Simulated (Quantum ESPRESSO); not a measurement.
# AlAs (F-43m): phonons by level of theory, part 2 of 6

How much do the vibrations of AlAs (F-43m) move from one level of theory to another?

Quantum ESPRESSO 7.5; DFT LDA, scalar-relativistic, plane waves, PseudoDojo norm-conserving pseudopotentials.

So far. Step 2 (A first look): A gap of 1.3 eV opens on this mesh, so the crystal is taken as an insulator; the start stands at -1.5 GPa. Step 4 (Ground state): The cell stands at -0.12 GPa, close enough for phonons.

**5. Zone-centre response**

At q = 0 one unit cell holds all displacements; symmetry groups them into irreducible representations that are solved one by one. The response to a field gives ε∞ and the Born charges, which polar modes need.

The input, ph.in:

```
phonons
&INPUTPH
  prefix = 'x'
  outdir = './tmp'
  fildyn = 'g.dyn'
  tr2_ph = 1.0d-18
  epsil  = .true.
/
0.000000000000 0.000000000000 0.000000000000
```

On the command line:

```sh
$ OMP_NUM_THREADS=1 mpirun -n 4 ph.x -nk 4 -in ph.in > ph.out
```

What it wrote:

```text
[banners, grids, parts of the stress and lines that vanish by symmetry left out]
[banner, memory and clock lines left out]
Program PHONON v.7.5

     ./tmp/x.save/

     IMPORTANT: XC functional enforced from input :
     Exchange-correlation= PW
                           (   1   4   0   0   0   0   0)
     Any further DFT definition will be discarded
     Please, verify this is what you really want

     G-vector sticks info

     Reading collected, re-writing distributed wavefunctions in ./tmp/

     Number and degeneracy of irreps per q-point
       N         xq(1)         xq(2)         xq(3)   N irreps
       1   0.000000000   0.000000000   0.000000000       2
        3   3

     Calculation of q =    0.0000000   0.0000000   0.0000000

     phonons

     bravais-lattice index     =            0
     lattice parameter (alat)  =       7.5151  a.u.
     unit-cell volume          =     300.1220 (a.u.)^3
     number of atoms/cell      =            2
     number of atomic types    =            2
     kinetic-energy cut-off    =      80.0000  Ry
     charge density cut-off    =     320.0000  Ry
     convergence threshold     =      1.0E-18
     beta                      =       0.7000
     number of iterations used =            4
     Exchange-correlation= PW
                           (   1   4   0   0   0   0   0)

     celldm(1)=    7.51515  celldm(2)=    0.00000  celldm(3)=    0.00000
     celldm(4)=    0.00000  celldm(5)=    0.00000  celldm(6)=    0.00000

     crystal axes: (cart. coord. in units of alat)
               a(1) = ( -0.7071  0.0000  0.7071 )
               a(2) = (  0.0000  0.7071  0.7071 )
               a(3) = ( -0.7071  0.7071  0.0000 )

     reciprocal axes: (cart. coord. in units 2 pi/alat)
               b(1) = ( -0.7071 -0.7071  0.7071 )
               b(2) = (  0.7071  0.7071  0.7071 )
               b(3) = ( -0.7071  0.7071 -0.7071 )

     Atoms inside the unit cell:

     Cartesian axes

     site n.  atom      mass           positions (alat units)
        1  Al     26.9815   tau(    1) = (    0.00000    0.00000    0.00000  )
        2  As     74.9216   tau(    2) = (   -0.35355    0.35355    0.35355  )

     Computing dynamical matrix for
                    q = (   0.0000000   0.0000000   0.0000000 )

     25 Sym.Ops. (with q -> -q+G )

     G cutoff =  457.7891  (  29003 G-vectors)     FFT grid: ( 45, 45, 45)
     number of k points=    72
                       cart. coord. in units 2pi/alat
        k(    1) = (   0.0000000   0.0000000   0.0000000), wk =   0.0011574
        k(    2) = (  -0.0589256   0.0589256  -0.0589256), wk =   0.0092593
        k(    3) = (  -0.1178511   0.1178511  -0.1178511), wk =   0.0092593
        [... further k-points left out ...]

     PseudoPot. # 1 for Al read from file:
     ./pseudo/Al.upf
     Pseudo is Norm-conserving + core correction, Zval =  3.0
     Using radial grid of 1854 points,  6 beta functions with:
                l(1) =   0
                l(2) =   0
                l(3) =   1
                l(4) =   1
                l(5) =   2
                l(6) =   2

     PseudoPot. # 2 for As read from file:
     ./pseudo/As.upf
     Pseudo is Norm-conserving + core correction, Zval = 15.0
     Using radial grid of 1326 points,  6 beta functions with:
                l(1) =   0
                l(2) =   0
                l(3) =   1
                l(4) =   1
                l(5) =   2
                l(6) =   2

     Mode symmetry, T_d (-43m)  point group:

     Electric field:
     Dielectric constant
     Born effective charges as d Force / d E

     Atomic displacements:
     There are    2 irreducible representations

     Representation     1      3 modes -  To be done

     Representation     2      3 modes -  To be done

     Alpha used in Ewald sum =   2.8000

     Electric Fields Calculation

      iter #   1   av.it.:   8.2
      thresh= 1.000E-02 alpha_mix =  0.700 |ddv_scf|^2 =  2.044E-07

      iter #   2   av.it.:  14.9
      thresh= 4.521E-05 alpha_mix =  0.700 |ddv_scf|^2 =  1.725E-08

      iter #   3   av.it.:  15.7
      thresh= 1.313E-05 alpha_mix =  0.700 |ddv_scf|^2 =  5.986E-10

      iter #   4   av.it.:  15.5
      thresh= 2.447E-06 alpha_mix =  0.700 |ddv_scf|^2 =  7.413E-12

      iter #   5   av.it.:  15.1
      thresh= 2.723E-07 alpha_mix =  0.700 |ddv_scf|^2 =  2.390E-14

      iter #   6   av.it.:  14.2
      thresh= 1.546E-08 alpha_mix =  0.700 |ddv_scf|^2 =  6.052E-16

      iter #   7   av.it.:  15.4
      thresh= 2.460E-09 alpha_mix =  0.700 |ddv_scf|^2 =  3.609E-18

      iter #   8   av.it.:  15.5
      thresh= 1.900E-10 alpha_mix =  0.700 |ddv_scf|^2 =  4.429E-20

     End of electric fields calculation

          Dielectric constant in cartesian axis

          (       9.454205885       0.000000000       0.000000000 )
          (       0.000000000       9.454205885      -0.000000000 )
          (      -0.000000000      -0.000000000       9.454205885 )

          Effective charges (d Force / dE) in cartesian axis without acoustic sum rule applied (asr)

           atom    1  Al    Mean Z*:        2.13013
      Ex  (        2.13013       -0.00000       -0.00000 )
      Ey  (       -0.00000        2.13013       -0.00000 )
      Ez  (       -0.00000       -0.00000        2.13013 )
           atom    2  As    Mean Z*:       -2.13690
      Ex  (       -2.13690       -0.00000        0.00000 )
      Ey  (       -0.00000       -2.13690        0.00000 )
      Ez  (        0.00000       -0.00000       -2.13690 )

          Effective charges Sum: Mean:       -0.00678
             -0.00678       -0.00000        0.00000
             -0.00000       -0.00678       -0.00000
              0.00000        0.00000       -0.00678

          Effective charges (d Force / dE) in cartesian axis with asr applied:
           atom    1  Al    Mean Z*:        2.13352
      E*x (        2.13352        0.00000       -0.00000 )
      E*y (        0.00000        2.13352       -0.00000 )
      E*z (       -0.00000        0.00000        2.13352 )
           atom    2  As    Mean Z*:       -2.13352
      E*x (       -2.13352       -0.00000        0.00000 )
      E*y (       -0.00000       -2.13352        0.00000 )
      E*z (        0.00000       -0.00000       -2.13352 )

     Representation #   1 modes #   1   2   3

     Self-consistent Calculation

      iter #   1   av.it.:  10.9
      thresh= 1.000E-02 alpha_mix =  0.700 |ddv_scf|^2 =  4.338E-06

      iter #   2   av.it.:  15.9
      thresh= 2.083E-04 alpha_mix =  0.700 |ddv_scf|^2 =  1.072E-06

      iter #   3   av.it.:  15.4
      thresh= 1.035E-04 alpha_mix =  0.700 |ddv_scf|^2 =  6.361E-10

      iter #   4   av.it.:  13.6
      thresh= 2.522E-06 alpha_mix =  0.700 |ddv_scf|^2 =  3.390E-12

      iter #   5   av.it.:  14.6
      thresh= 1.841E-07 alpha_mix =  0.700 |ddv_scf|^2 =  9.153E-14

      iter #   6   av.it.:  14.1
      thresh= 3.025E-08 alpha_mix =  0.700 |ddv_scf|^2 =  9.161E-16

      iter #   7   av.it.:  15.0
      thresh= 3.027E-09 alpha_mix =  0.700 |ddv_scf|^2 =  1.715E-17

      iter #   8   av.it.:  14.3
      thresh= 4.142E-10 alpha_mix =  0.700 |ddv_scf|^2 =  9.825E-19

     End of self-consistent calculation

     Convergence has been achieved

     Representation #   2 modes #   4   5   6

     Self-consistent Calculation

      iter #   1   av.it.:   5.1
      thresh= 1.000E-02 alpha_mix =  0.700 |ddv_scf|^2 =  1.698E-09

      iter #   2   av.it.:  15.0
      thresh= 4.121E-06 alpha_mix =  0.700 |ddv_scf|^2 =  1.091E-10

      iter #   3   av.it.:  15.8
      thresh= 1.045E-06 alpha_mix =  0.700 |ddv_scf|^2 =  1.620E-11

      iter #   4   av.it.:  15.6
      thresh= 4.025E-07 alpha_mix =  0.700 |ddv_scf|^2 =  3.844E-13

      iter #   5   av.it.:  15.2
      thresh= 6.200E-08 alpha_mix =  0.700 |ddv_scf|^2 =  1.493E-15

      iter #   6   av.it.:  15.3
      thresh= 3.863E-09 alpha_mix =  0.700 |ddv_scf|^2 =  2.314E-17

      iter #   7   av.it.:  15.0
      thresh= 4.810E-10 alpha_mix =  0.700 |ddv_scf|^2 =  5.970E-19

     End of self-consistent calculation

     Convergence has been achieved

     Number of q in the star =    1
     List of q in the star:
          1   0.000000000   0.000000000   0.000000000

          Dielectric constant in cartesian axis

          (       9.454205885       0.000000000       0.000000000 )
          (       0.000000000       9.454205885      -0.000000000 )
          (      -0.000000000      -0.000000000       9.454205885 )

          Effective charges (d Force / dE) in cartesian axis without acoustic sum rule applied (asr)

           atom    1  Al    Mean Z*:        2.13013
      Ex  (        2.13013       -0.00000       -0.00000 )
      Ey  (       -0.00000        2.13013       -0.00000 )
      Ez  (       -0.00000       -0.00000        2.13013 )
           atom    2  As    Mean Z*:       -2.13690
      Ex  (       -2.13690       -0.00000        0.00000 )
      Ey  (       -0.00000       -2.13690        0.00000 )
      Ez  (        0.00000       -0.00000       -2.13690 )

          Effective charges Sum: Mean:       -0.00678
             -0.00678       -0.00000        0.00000
             -0.00000       -0.00678       -0.00000
              0.00000        0.00000       -0.00678

          Effective charges (d Force / dE) in cartesian axis with asr applied:
           atom    1  Al    Mean Z*:        2.13352
      E*x (        2.13352        0.00000       -0.00000 )
      E*y (        0.00000        2.13352       -0.00000 )
      E*z (       -0.00000        0.00000        2.13352 )
           atom    2  As    Mean Z*:       -2.13352
      E*x (       -2.13352       -0.00000        0.00000 )
      E*y (       -0.00000       -2.13352        0.00000 )
      E*z (        0.00000       -0.00000       -2.13352 )

     Diagonalizing the dynamical matrix

     q = (    0.000000000   0.000000000   0.000000000 )

 **************************************************************************
     freq (    1) =       0.122238 [THz] =       4.077409 [cm-1]
     freq (    2) =       0.122238 [THz] =       4.077409 [cm-1]
     freq (    3) =       0.122238 [THz] =       4.077409 [cm-1]
     freq (    4) =      10.759873 [THz] =     358.910740 [cm-1]
     freq (    5) =      10.759873 [THz] =     358.910740 [cm-1]
     freq (    6) =      10.759873 [THz] =     358.910740 [cm-1]
 **************************************************************************

     Mode symmetry, T_d (-43m)  point group:

     freq (   1-   3) =          4.1  [cm-1]   --> T_2  G_15 P_4   I+R
     freq (   4-   6) =        358.9  [cm-1]   --> T_2  G_15 P_4   I+R
```

Elapsed: 12 min, on 4 MPI ranks of Arm Neoverse N1, shared host; 47 min of CPU time.

This step gave:

* miss of the charge sum rule: 0.006770 e
* largest acoustic frequency at the zone centre before the sum rule: 4.08 cm⁻¹
* highest optical zone-centre mode (no LO-TO term): 358.9 cm⁻¹
* lowest optical zone-centre mode: 358.9 cm⁻¹
* mean high-frequency dielectric constant: 9.454
* largest Born charge in size (third of the trace): 2.137 e

Born charge (rows field, columns displacement), before the sum rule (e), principal values of the symmetric part by kind of site:

```tsv
atom	atoms with these values	low	middle	high	mean
Al1	1	2.13	2.13	2.13	2.13
As2	1	-2.14	-2.14	-2.14	-2.14
```

In full for As2:

```
-2.14  0.00  0.00
 0.00 -2.14  0.00
 0.00  0.00 -2.14
```

High-frequency dielectric tensor:

```
9.45 0.00 0.00
0.00 9.45 0.00
0.00 0.00 9.45
```

The acoustic modes at Γ come out as far as 4.1 cm⁻¹ from zero, where they should vanish, a small numerical error; the Born charges miss their sum rule by 0.0068 e, which is good.

**6. Zone-centre analysis**

A rigid shift of the crystal must cost nothing, but grids and finite bases break this; the acoustic sum rule is imposed before the matrix is diagonalised again. With Born charges the intensities follow, and the static dielectric tensor.

The input, dynmat.in:

```
&INPUT
  fildyn = 'g.dyn'
  asr    = 'simple'
  fileig = 'dynmat.eig'
  lperm  = .true.
/
```

On the command line:

```sh
$ dynmat.x -in dynmat.in > dynmat.out
```

What it wrote:

```text
[banner, memory and clock lines left out]
Program DYNMAT v.7.5

     Reading Dynamical Matrix from file g.dyn
     ...Force constants read
     ...epsilon and Z* read
     A direction for q was not specified:TO-LO splitting will be absent

     Polarizability (A^3 units)
     multiply by 0.261913 for Clausius-Mossotti correction
        29.920175    0.000000   -0.000000
         0.000000   29.920175   -0.000000
         0.000000   -0.000000   29.920175

     IR activities are in (D/A)^2/amu units

# mode   [cm-1]    [THz]      IR
    1     -0.00   -0.0000    0.0000
    2      0.00    0.0000    0.0000
    3      0.00    0.0000    0.0000
    4    358.90   10.7595    5.2939
    5    358.90   10.7595    5.2939
    6    358.90   10.7595    5.2939

Electronic dielectric permittivity tensor (relative, adimensional)
         9.454206    0.000000   -0.000000
         0.000000    9.454206   -0.000000
         0.000000   -0.000000    9.454206

 ... with zone-center polar mode contributions
        11.425187    0.000000    0.000000
         0.000000   11.425187    0.000000
         0.000000    0.000000   11.425187
```

Wall time 0.49 s (1 thread).

This step gave:

| Quantity | Value |
| --- | --- |
| mean static dielectric constant | 11.43 |

Unit eigenvectors of the mass-weighted matrix after the sum rule; no LO-TO term. The modes at Γ (shares of kinetic energy by element, %):

```tsv
mode	frequency (cm⁻¹)	symmetry	Al %	As %
1	0.0	acoustic	26	74
2	0.0	acoustic	26	74
3	0.0	acoustic	26	74
4	358.9	T2	74	26
5	358.9	T2	74	26
6	358.9	T2	74	26
```

Displacements in mode 4 (358.9 cm⁻¹), the largest set to 1:
```
Al1  0.00  1.00  0.00
As2  0.00 -0.36  0.00
```

Degenerate modes summed, no LO-TO term. Infrared lines, with heights relative to the strongest:

```tsv
position (cm⁻¹)	lines merged	label	IR intensity, relative
359	3	T2	100
```

Static dielectric tensor (ions relaxed, fixed cell):

```
11.43  0.00  0.00
 0.00 11.43  0.00
 0.00  0.00 11.43
```

The rule moves no optical mode by more than 0.1 cm⁻¹.

**7. The LO-TO splitting (1 0 0)**

A longitudinal polar mode sets up a macroscopic field that stiffens it; the term hangs on the direction from which q goes to zero.

The input, dynmat.in:

```
&INPUT
  fildyn = 'g.dyn'
  asr    = 'simple'
  fileig = 'dynmat.eig'
  q(1)   = 1.0
  q(2)   = 0.0
  q(3)   = 0.0
/
```

On the command line:

```sh
$ dynmat.x -in dynmat.in > dynmat.out
```

What it wrote:

```text
[banner, memory and clock lines left out]
Program DYNMAT v.7.5

     Reading Dynamical Matrix from file g.dyn
     ...Force constants read
     ...epsilon and Z* read

     Polarizability (A^3 units)
     multiply by 0.261913 for Clausius-Mossotti correction
        29.920175    0.000000   -0.000000
         0.000000   29.920175   -0.000000
         0.000000   -0.000000   29.920175

     IR activities are in (D/A)^2/amu units

# mode   [cm-1]    [THz]      IR
    1     -0.00   -0.0000    0.0000
    2      0.00    0.0000    0.0000
    3      0.00    0.0000    0.0000
    4    358.90   10.7595    5.2939
    5    358.90   10.7595    5.2939
    6    394.54   11.8280    5.2939
```

Run time: 0.47 s. Hardware: 1 thread.

This step gave:

```yaml
highest_mode_moved_by_the_lo_to_term: 394.5 cm⁻¹
```

Zone-centre frequencies as printed; negative means imaginary. Modes:

```tsv
mode	frequency (cm⁻¹)
1	0
2	0
3	0
4	358.9
5	358.9
6	394.5
```

The field moves one mode, from 359 to 394 cm⁻¹; the others stay.

**8. Relaxation, PBE, PseudoDojo NC**

Each level has its own equilibrium cell, and frequencies belong to that cell.

The potential files change with the level, under the same file names as before.

This step: DFT PBE, scalar-relativistic, plane waves, PseudoDojo norm-conserving pseudopotentials (Quantum ESPRESSO 7.5).

The input, relax.in:

```
&CONTROL
  calculation   = 'vc-relax'
  prefix        = 'x'
  outdir        = './tmp'
  pseudo_dir    = './pseudo'
  tprnfor       = .true.
  tstress       = .true.
  forc_conv_thr = 2.0d-05
  etot_conv_thr = 1.0d-07
  nstep         = 40
/
&SYSTEM
  ibrav       = 0
  nat         = 2
  ntyp        = 2
  ecutwfc     = 101
  occupations = 'fixed'
  nbnd        = 11
/
&ELECTRONS
  conv_thr         = 1.0d-11
  mixing_beta      = 0.7
  electron_maxstep = 100
/
&IONS
/
&CELL
  press_conv_thr = 0.2
/
ATOMIC_SPECIES
 Al     26.9815  Al.upf
 As     74.9216  As.upf
CELL_PARAMETERS angstrom
    -2.812054437    0.000000000    2.812054437
     0.000000000    2.812054437    2.812054437
    -2.812054437    2.812054437    0.000000000
ATOMIC_POSITIONS crystal
 Al     0.000000000   0.000000000   0.000000000
 As     0.250000000   0.250000000   0.250000000
K_POINTS automatic
 10 10 10 0 0 0
```

On the command line:

```sh
$ OMP_NUM_THREADS=1 mpirun -n 4 pw.x -nk 4 -in relax.in > relax.out
```

What it wrote:

```text
[banners, grids, parts of the stress and lines that vanish by symmetry left out]
[banner, memory and clock lines left out]
Program PWSCF v.7.5

[...]
kinetic-energy cutoff     =     101.0000  Ry
     charge density cutoff     =     404.0000  Ry
     scf convergence threshold =      1.0E-11
[...]
energy convergence thresh.=      1.0E-07
     force convergence thresh. =      2.0E-05
     press convergence thresh. =      2.0E-01
     Exchange-correlation= PBE
                           (   1   4   3   4   0   0   0)
[...]
24 Sym. Ops. (no inversion) found
[...]
number of k points=    47
[...]
End of self-consistent calculation
[...]
highest occupied, lowest unoccupied level (ev):     6.7175    8.1229
!    total energy              =    -216.83846052 Ry
[...]
convergence has been achieved in  10 iterations
[...]
charge density cutoff     =     404.0000  Ry
     scf convergence threshold =      1.0E-13
[...]
press convergence thresh. =      2.0E-01
     Exchange-correlation= PBE
                           (   1   4   3   4   0   0   0)
[...]
24 Sym. Ops. (no inversion) found
[...]
number of k points=    47
[...]
c_bands:  1 eigenvalues not converged
     c_bands:  1 eigenvalues not converged
[...]
End of self-consistent calculation
[...]
highest occupied, lowest unoccupied level (ev):     6.1142    7.6134
!    total energy              =    -216.84074196 Ry
[...]
convergence has been achieved in  12 iterations
[...]
atom    1 type  1   force =     0.00000000   -0.00000000    0.00000000
     atom    2 type  2   force =    -0.00000000    0.00000000   -0.00000000
     Total force =     0.000000     Total SCF correction =     0.000000
[...]
total   stress  (Ry/bohr**3)                   (kbar)     P=        0.02
[...]
XML data file, charge density, pseudopotentials, collected wavefunctions
```

The job ended after 2.3 min (4 MPI ranks; 9.1 min of CPU time).

The steps of the relaxation:

```tsv
step	energy less that of the first step (eV)	largest force (eV/Å)	pressure (GPa)	volume (Å³)
1	0.0000	0.0000	4.15	44.47
2	-0.0194	0.0000	2.44	45.42
3	-0.0298	0.0000	0.74	46.48
4	-0.0310	0.0000	0.04	46.96
5	-0.0310	0.0000	0.00	46.98
6	-0.0310	0.0000	0.00	46.98
7	-0.0310	0.0000	0.00	46.98
```

```tsv
conventional cell, symmetrised	before	after	change
a (Å)	5.624	5.728	+1.8 %
b (Å)	5.624	5.728	+1.8 %
c (Å)	5.624	5.728	+1.8 %
volume (Å³/atom)	22.24	23.49	+5.6 %
```

Final coordinates:

```
Al As
1.0
    -2.86398    0.00000    2.86398
     0.00000    2.86398    2.86398
    -2.86398    2.86398    0.00000
Al As
1 1
Direct
  0.00000 0.00000 0.00000
  0.25000 0.25000 0.25000
```

This step gave:

| Item | Value |
| --- | --- |
| volume per atom | 23.49 Å³ |
| pressure | 0.002 GPa |
| gap on the k-mesh | 1.499 eV |

The volume changes by +5.6 % from the cell with which this run began.

**9. Ground state, PBE, PseudoDojo NC**

The input, scf.in:

```
&CONTROL
  calculation = 'scf'
  prefix      = 'x'
  outdir      = './tmp'
  pseudo_dir  = './pseudo'
  tprnfor     = .true.
  tstress     = .true.
/
&SYSTEM
  ibrav       = 0
  nat         = 2
  ntyp        = 2
  ecutwfc     = 84.0
  occupations = 'fixed'
  nbnd        = 11
/
&ELECTRONS
  conv_thr         = 1.0d-12
  mixing_beta      = 0.7
  electron_maxstep = 100
/
ATOMIC_SPECIES
 Al     26.9815  Al.upf
 As     74.9216  As.upf
CELL_PARAMETERS angstrom
    -2.863976934    0.000000000    2.863976934
     0.000000000    2.863976934    2.863976934
    -2.863976934    2.863976934    0.000000000
ATOMIC_POSITIONS crystal
 Al     0.000000000   0.000000000   0.000000000
 As     0.250000000   0.250000000   0.250000000
K_POINTS automatic
 12 12 12 0 0 0
```

On the command line:

```sh
$ OMP_NUM_THREADS=1 mpirun -n 4 pw.x -nk 4 -in scf.in > scf.out
```

What it wrote:

```text
[banners, grids, parts of the stress and lines that vanish by symmetry left out]
[banner, memory and clock lines left out]
Program PWSCF v.7.5

[...]
kinetic-energy cutoff     =      84.0000  Ry
     charge density cutoff     =     336.0000  Ry
     scf convergence threshold =      1.0E-12
[...]
Exchange-correlation= PBE
                           (   1   4   3   4   0   0   0)
[...]
24 Sym. Ops. (no inversion) found
[...]
number of k points=    72
[...]
c_bands:  1 eigenvalues not converged
[...]
c_bands:  1 eigenvalues not converged
[...]
End of self-consistent calculation
[...]
highest occupied, lowest unoccupied level (ev):     6.1140    7.6133
!    total energy              =    -216.84071994 Ry
[...]
convergence has been achieved in  12 iterations
[...]
atom    1 type  1   force =     0.00000000    0.00000000   -0.00000000
     atom    2 type  2   force =    -0.00000000   -0.00000000    0.00000000
     Total force =     0.000000     Total SCF correction =     0.000000
[...]
total   stress  (Ry/bohr**3)                   (kbar)     P=        0.02
[...]
XML data file, charge density, pseudopotentials, collected wavefunctions
```

The job ended after 36 s (4 MPI ranks).

[end of part 2 of 6]

[Host names and launcher messages were left out of these logs when they were recorded.]

[Logs are printed without paths, hosts, clocks, repeated set-up lines and the standing remarks that a program may print on its own settings, such as how far it seeks lower states.]

[Hosts, paths, dates, database ids (printed as entryN), source tags and the programs' standing remarks are cut or masked in the printed files.]
